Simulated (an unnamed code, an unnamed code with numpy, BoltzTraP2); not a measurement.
# Carriers in N, part 3 of 4

Wanted: the gap, valleys, effective masses and constant-relaxation-time transport of N.

unnamed code; DFT LDA, scalar-relativistic, plane waves, PAW.

So far, gap on the ground-state mesh (eV): step 2 (a first look on a coarse mesh) 6.75; step 3 (rough relaxation) 6.26; step 4 (relaxation) 6.19; step 5 (tight relaxation) 6.17. The relaxed cell has a = 3.715, c = 4.960 Å (conventional setting).

## 7. Effective masses

The curvature is taken from levels at small steps around each extremum, in 13 directions and at two step lengths.

Input file input.yaml:

```yaml
crystal:
  lattice:
    - [3.7149753641, 0.0, 0.0]
    - [0.0, 3.7149753641, 0.0]
    - [0.0, 0.0, 4.959865519]
  atoms:
    - { symbol: "N", position: [0.8959259752, 0.8959259752, 0.0] }
    - { symbol: "N", position: [0.6040740248, 0.3959259752, 0.5] }
    - { symbol: "N", position: [0.1040740248, 0.1040740248, 0.0] }
    - { symbol: "N", position: [0.3959259752, 0.6040740248, 0.5] }
kpoints:
  mp_grid: { grid: [6, 6, 6] }
hamiltonian:
  xc: lda
scf:
  occupations: { method: gaussian, width: 0.01 }
  n_extra_bands: 10
output:
  eigenvalues: true
  eigenstates:
    kpoints:
      - [0.0, 0.0, 0.0]
      - [0.004730054, 0.0, 0.0]
      - [0.0, 0.004730054, 0.0]
      - [0.0, 0.0, 0.006315097]
      - [0.003344653, 0.003344653, 0.0]
      - [0.003344653, -0.003344653, 0.0]
      - [0.003344653, 0.0, 0.004465448]
      - [0.003344653, 0.0, -0.004465448]
      [... 98 more points cut here ...]
checkpoint:
  read: start.run
  write: ck
  compress: false
  write_wavefunctions: false
  write_every: 100000
```

Launch:

```sh
$ dft run input.yaml --threads 2 --pin off --max-ram 5120MiB --backend cpu --events-out ev --progress --plain --runs-dir out
```

Numbers of over 12 decimals in the logs are rounded to 6 here.

Log:

```text
[...]
Crystal: 4 atoms, lattice volume = 68.451 Å³
Basis set: ecut = 420 eV, 1337 PW (Γ)
Bands: 20, of which v1, the nominal top of the filled ones, is band 10 counted from 1 (9 counted from 0)
Symmetry: 16 space group operations
[...]
k-points: 40 of 216
[...]
SCF iter   2: F=-1494.566680 eV  HF=-1494.566680 eV  |F-HF|=1.59e-12  |Δ(HF+E_count)|=   1.81e-9  Δρ=7.81e-8  dr2=1.43e-12  ethr=1.00e-12  ⟨swp⟩=5.1  Hψ=2464  notcnv=0
SCF 1 converged in 2 iterations: F = -1494.566680 eV  dr2 = 1.43e-12
[...]
SCF converged after 2 iterations
Free energy (F): -1494.566680 eV
[...]
Internal energy: -1494.566680 eV  (E = F + TS)
E sigma→0 (E₀):  -1494.566680 eV
Fermi energy:    -1.042638 eV
[...]
--- Band table (eV; the first three rows and the last of 40) ---
  k-point 0: bands = [... 6 lower, -5.6832, -5.6832, -5.5677, -4.5927, 2.0438, 3.3343, 3.9750, 3.9750, ... 6 higher]
  k-point 1: bands = [... 6 lower, -5.6964, -5.6964, -5.3319, -4.6043, 2.1185, 3.2335, 3.9751, 3.9751, ... 6 higher]
  k-point 2: bands = [... 6 lower, -5.7233, -5.7233, -5.0251, -4.6590, 2.3296, 2.9699, 3.9742, 3.9742, ... 6 higher]
  k-point 39: bands = [... 6 lower, -6.1142, -6.1142, -4.1291, -4.1291, 3.3573, 3.3573, 4.8802, 4.8802, ... 6 higher]
```

It took 3.2 s on 2 threads of Arm Neoverse V2, shared host; peak memory 0.3 GiB; 6.2 s of CPU time.

This step gave:

```
gap                             : 6.173 eV
least direct gap at the extrema : 6.636 eV
```

Principal masses from central differences at 0.008 and 0.03 1/Å; none where several bands meet, where no mass tensor could be fitted or where the gap at the point is too small for a parabola. Band extrema:

```
      band  point    k1    k2    k3  valleys in the zone  degeneracy  E - E_VBM (eV)  direct gap there (eV)  m1 (m_e)  m2 (m_e)  m3 (m_e)  DOS mass of one valley (m_e)  conductivity mass (m_e)  non-parabolicity (1/eV)
conduction      Γ     0     0     0                    1           1           6.173                  6.636     0.862     0.862      2.24                          1.18                     1.08                        -
   valence      A  -0.5  -0.5  -0.5                    1           2               0                  7.486         -         -         -                             -                        -                        -
```

Cartesian directions of the cell. Directional masses, by row:

```
      band  point  branch from the edge  offset from the edge (eV)  m along 100 (m_e)  m along 010 (m_e)  m along 001 (m_e)  m along 110 (m_e)  m along 101 (m_e)  m along 011 (m_e)  m along 111 (m_e)
conduction      Γ                     1                          0              0.862              0.862               2.24              0.862               1.24               1.24               1.08
   valence      A                     1                          0               3.44               3.44               6.77               4.77               4.57               4.57               5.29
   valence      A                     2                          0               3.44               3.44               6.77               2.69               4.57               4.57               3.37
```

Band alignment, in eV, zero at the valence-band maximum:

```
              energy (eV)
conduction Γ         6.17
   valence A         0.00
   valence A         0.00
```

The refined gap is 6.173 eV, within a few meV of the value on the ground-state mesh.

## 8. Transport from the interpolated bands

Boltzmann transport with one relaxation time: doping only moves the chemical potential, and τ drops out of the Seebeck and Hall coefficients.

This step: DFT LDA, scalar-relativistic, plane waves, PAW (unnamed code with numpy post-processing).

Numbers from this step:

```yaml
hole_density_of_states_mass_at_300_k: 8.15 m_e, all valleys
electron_density_of_states_mass_at_300_k: 1.2 m_e, all valleys; rough where light
gap_used: 6.173 eV
```

Rigid bands, constant relaxation time; rows that the mesh does not resolve are left out; y agrees with x. Transport, by row, the first 40 of 48 rows:

```
T (K)  doping (cm^-3, + holes)  mu - E_VBM (eV)  S x (uV/K)  S z (uV/K)  sigma/tau x (1/(Ω m s))  sigma/tau z (1/(Ω m s))  kappa_e/tau x (W/(m K s))  kappa_e/tau z (W/(m K s))  S² sigma/tau x (W/(m K² s))  S² sigma/tau z (W/(m K² s))  R_H, B along z (cm³/C)  Lorenz number (1e-8 V²/K²)  conductivity mass (m_e)  minority/majority carriers  mean S with tau ~ 1/DOS (uV/K)
  300                 -1.00e21             6.46       -37.2       -33.6                  2.89e19                  1.08e19                    2.06e14                    7.77e13                      4.00e10                      1.22e10                -0.00623                        2.38                     1.23                   1.80e-109                             -19
  300                 -3.00e20            6.302         -78       -79.3                  9.24e18                  3.52e18                    6.15e13                    2.35e13                      5.62e10                      2.21e10                 -0.0208                        2.22                     1.15                   2.60e-106                           -52.5
  300                 -1.00e20            6.228      -141.2        -140                  3.15e18                  1.20e18                    1.93e13                    7.43e12                      6.27e10                      2.36e10                 -0.0624                        2.04                     1.13                   1.40e-104                          -104.6
  300                 -3.00e19            6.178      -230.2      -228.6                  9.51e17                  3.66e17                    5.50e12                    2.11e12                      5.04e10                      1.91e10                  -0.208                        1.93                     1.12                   3.10e-103                          -187.1
  300                 -1.00e19            6.145      -320.2      -318.7                  3.18e17                  1.23e17                    1.80e12                    6.89e11                      3.26e10                      1.24e10                  -0.625                        1.88                     1.11                   3.50e-102                          -274.7
  300                 -3.00e18            6.112      -422.2      -420.8                  9.54e16                  3.68e16                    5.34e11                    2.05e11                      1.70e10                       6.52e9                   -2.08                        1.86                     1.11                   4.20e-101                          -375.8
  300                 -1.00e18            6.083      -516.4        -515                  3.18e16                  1.23e16                    1.78e11                    6.81e10                       8.49e9                       3.26e9                   -6.25                        1.86                     1.11                   3.80e-100                          -469.8
  300                 -1.00e17            6.023      -714.6      -713.2                  3.18e15                  1.23e15                    1.77e10                     6.80e9                       1.63e9                       6.25e8                   -62.5                        1.86                     1.11                    3.90e-98                          -667.8
  300                  1.00e17           0.2242       975.8       906.8                  7.41e14                  2.10e14                     4.44e9                     5.32e8                       7.05e8                       1.73e8                    56.8                        1.85                        5                    3.90e-98                             899
  300                  1.00e18           0.1647       777.4       708.4                  7.41e15                  2.10e15                    4.44e10                     5.32e9                       4.48e9                       1.06e9                    5.68                        1.85                        5                   3.90e-100                           700.6
  300                  3.00e18           0.1362       682.8       613.8                  2.22e16                  6.31e15                    1.33e11                    1.59e10                      1.04e10                       2.38e9                    1.89                        1.85                        5                   4.30e-101                           605.9
  300                  1.00e19            0.105       579.2         510                  7.40e16                  2.10e16                    4.44e11                    5.31e10                      2.48e10                       5.46e9                   0.568                        1.85                        5                   3.90e-102                           502.4
  300                  3.00e19           0.0764       484.9       415.4                  2.22e17                  6.26e16                    1.33e12                    1.59e11                      5.22e10                      1.08e10                   0.189                        1.86                     5.01                   4.20e-103                           408.2
  300                  1.00e20           0.0443       382.6         312                  7.38e17                  2.05e17                    4.43e12                    5.23e11                      1.08e11                      1.99e10                  0.0568                        1.86                     5.03                   3.70e-104                           306.2
  300                  3.00e20           0.0133       291.8         218                  2.20e18                  5.80e17                    1.33e13                    1.52e12                      1.87e11                      2.76e10                  0.0189                        1.88                     5.09                   3.70e-105                           216.3
  300                  1.00e21          -0.0262         200       116.2                  7.17e18                  1.58e18                    4.37e13                    4.54e12                      2.87e11                      2.13e10                 0.00565                        1.92                     5.31                   2.40e-106                           128.7
  600                 -1.00e21            6.451       -72.3       -71.3                  2.86e19                  1.07e19                    3.82e14                    1.46e14                      1.49e11                      5.44e10                -0.00624                        2.24                     1.25                    1.30e-54                           -41.9
  600                 -3.00e20            6.285      -138.4      -137.7                  9.06e18                  3.45e18                    1.10e14                    4.16e13                      1.74e11                      6.54e10                 -0.0208                        2.03                     1.18                    1.10e-52                           -99.9
  600                 -1.00e20            6.194      -218.6        -218                  3.08e18                  1.17e18                    3.53e13                    1.34e13                      1.47e11                      5.57e10                 -0.0625                        1.91                     1.15                    1.90e-51                          -174.5
  600                 -3.00e19            6.119      -316.7      -315.9                  9.28e17                  3.55e17                    1.04e13                    3.94e12                      9.31e10                      3.54e10                  -0.208                        1.86                     1.15                    2.70e-50                          -269.8
  600                 -1.00e19            6.058      -409.7      -408.8                  3.10e17                  1.18e17                    3.43e12                    1.31e12                      5.20e10                      1.98e10                  -0.625                        1.84                     1.14                    2.60e-49                          -361.8
  600                 -3.00e18            5.995      -512.9      -511.9                  9.31e16                  3.56e16                    1.03e12                    3.91e11                      2.45e10                       9.33e9                   -2.08                        1.84                     1.14                    2.90e-48                          -464.6
  600                 -1.00e18            5.937      -607.4      -606.4                  3.10e16                  1.19e16                    3.42e11                    1.30e11                      1.14e10                       4.36e9                   -6.25                        1.84                     1.14                    2.60e-47                            -559
  600                 -1.00e17            5.818      -805.7      -804.8                  3.10e15                  1.19e15                    3.42e10                    1.30e10                       2.01e9                       7.69e8                   -62.5                        1.84                     1.14                    2.70e-45                          -757.3
  600                  1.00e17           0.5113        1069       991.6                  6.72e14                  9.94e13                     6.18e9                     8.84e8                       7.67e8                     97800000                    55.5                        1.53                     5.86                    2.70e-45                            1012
  600                  1.00e18           0.3922       870.4       793.2                  6.72e15                  9.94e14                    6.18e10                     8.84e9                       5.09e9                       6.26e8                    5.55                        1.53                     5.86                    2.70e-47                           813.5
  600                  3.00e18           0.3354       775.8       698.6                  2.01e16                  2.98e15                    1.85e11                    2.65e10                      1.21e10                       1.46e9                    1.85                        1.53                     5.86                    3.00e-48                           718.8
  600                  1.00e19           0.2731         672       594.9                  6.71e16                  9.93e15                    6.18e11                    8.85e10                      3.03e10                       3.51e9                   0.555                        1.53                     5.86                    2.70e-49                           615.1
  600                  3.00e19           0.2161       577.4       500.3                  2.01e17                  2.97e16                    1.85e12                    2.66e11                      6.71e10                       7.43e9                   0.185                        1.53                     5.87                    2.90e-50                           520.7
  600                  1.00e20           0.1533         474         397                  6.70e17                  9.78e16                    6.17e12                    8.87e11                      1.51e11                      1.54e10                  0.0555                        1.53                     5.88                    2.60e-51                           417.8
  600                  3.00e20            0.095       380.1       303.6                  2.00e18                  2.84e17                    1.85e13                    2.68e12                      2.90e11                      2.62e10                  0.0185                        1.54                     5.91                    2.80e-52                           325.4
  600                  1.00e21           0.0274       278.8       204.9                  6.62e18                  8.45e17                    6.09e13                    9.09e12                      5.14e11                      3.55e10                 0.00552                        1.55                        6                    2.30e-53                           229.3
  900                 -1.00e21            6.437      -103.2      -102.3                  2.80e19                  1.05e19                    5.24e14                    1.94e14                      2.98e11                      1.10e11                -0.00626                        2.08                     1.27                    3.40e-36                           -63.9
  900                 -3.00e20            6.255      -182.4      -181.1                  8.84e18                  3.35e18                    1.53e14                    5.74e13                      2.94e11                      1.10e11                 -0.0209                        1.93                     1.21                    1.20e-34                          -137.1
  900                 -1.00e20            6.142      -268.5      -267.4                  2.99e18                  1.14e18                    5.00e13                    1.88e13                      2.16e11                      8.13e10                 -0.0626                        1.85                     1.19                    1.50e-33                          -220.2
  900                 -3.00e19            6.039      -369.1      -367.9                  9.03e17                  3.44e17                    1.49e13                    5.58e12                      1.23e11                      4.65e10                  -0.209                        1.83                     1.18                    1.90e-32                          -319.4
  900                 -1.00e19             5.95      -462.9      -461.7                  3.01e17                  1.15e17                    4.94e12                    1.86e12                      6.46e10                      2.44e10                  -0.626                        1.82                     1.18                    1.80e-31                          -412.6
  900                 -3.00e18            5.856      -566.3      -565.1                  9.05e16                  3.44e16                    1.48e12                    5.56e11                      2.90e10                      1.10e10                   -2.09                        1.81                     1.18                    2.00e-30                          -515.9
  900                 -1.00e18            5.771      -660.9      -659.7                  3.02e16                  1.15e16                    4.93e11                    1.85e11                      1.32e10                       5.00e9                   -6.26                        1.81                     1.18                    1.80e-29                          -610.4
  900                 -1.00e17            5.592      -859.2        -858                  3.02e15                  1.15e15                    4.93e10                    1.85e10                       2.23e9                       8.45e8                   -62.6                        1.81                     1.18                    1.80e-27                          -808.8
```

Mean of the diagonal. Seebeck coefficient against p-type doping:

```
p-type doping (cm^-3)  300 K (μV/K)  600 K (μV/K)  900 K (μV/K)
               1.0e17           953          1043          1096
               1.0e18           754           845           897
               3.0e18           660           750           802
               1.0e19           556           646           699
               3.0e19           462           552           604
               1.0e20           359           448           501
               3.0e20           267           355           407
               1.0e21           172           254           305
```

(Continued in part 4 of 4.)

[Launcher and loader lines and one remark on files are left out of these logs.]

[Logs are printed without paths, hosts, clocks, repeated set-up lines and the standing remarks that a program may print on its own settings, such as how far it seeks lower states.]

[Hosts, paths, dates, database ids (printed as entryN), source tags and the programs' standing remarks are cut or masked in the printed files.]
